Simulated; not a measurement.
# InAgTe2: which shell does photoemission see at 21.2 and 40.8 eV? (PBEsol)

The valence band of InAgTe2 mixes several shells. Work out by hand which one leads the spectrum's area at each photon energy.

Filled states come from the projected DOS of the program (PBEsol, plane waves); cross sections σ and asymmetry parameters β are those of free atoms in a Dirac–Hartree–Slater calculation. A shell's area is states × σ × angular factor, which is 1 + β·P₂(cos θ) for linear light, with θ = 30° from the polarisation and P₂ = 0.625.

**At 21.2 eV** (states counted from 11.2 eV below the zero; other shells add 3.1 to the products' sum of 86.6):

| shell | filled states a cell | cross section (Mb an electron) | β | angular factor | product | share by hand (%) | share in the simulated spectrum (%) |
| --- | --- | --- | --- | --- | --- | --- | --- |
| Te 5p | 17.61 | 1.38 | 1.91 | 2.19 | 53.4 | 62 | 62 |
| In 4d | 0.28 | 0 | 0.00 | 1.00 | 0 | 0 | 0 |
| Ag 4d | 19.78 | 1.87 | -0.30 | 0.81 | 30.1 | 35 | 35 |

**At 40.8 eV** (states counted from 16.3 eV below the zero; other shells add 1.3 to the products' sum of 158):

```
shell  filled states a cell  cross section (Mb an electron)     β  angular factor  product  share by hand (%)  share in the simulated spectrum (%)
Te 5p                 17.73                           0.152  1.29            1.81     4.87                  3                                    3
In 4d                 19.97                            2.89  0.05            1.03     59.5                 38                                   37
Ag 4d                 19.80                             3.6  0.46            1.29     91.9                 58                                   59
```

Te 5p leads at 21.2 eV and Ag 4d at 40.8 eV. Between the two energies σ of Te 5p changes by a factor 0.11 and that of Ag 4d by 1.9, so their ratio moves 18-fold in favour of the second. The simulated spectrum uses the same rule on the energy-resolved DOS, so the two share columns agree within a few points.

The angular factor decides the lead at one of the energies. Only crystals where the two columns agree within 4 points and the lead is clear are worked in this form. Free-atom cross sections ignore the solid's final states, no escape depth or background enters, and the count of states a shell hangs on the projection.

Cost of the run (SCF, states at listed k-points, bands and DOS, PBEsol, InAgTe2, 8 atoms, k-mesh 6×6×6, cutoff 420 eV, dense mesh 8×8×8): 30 s of wall time on 4 threads of AMD EPYC 9R45 (Zen 5), shared host.

[Logs are printed without paths, hosts, clocks, repeated set-up lines and the standing remarks that a program may print on its own settings, such as how far it seeks lower states.]
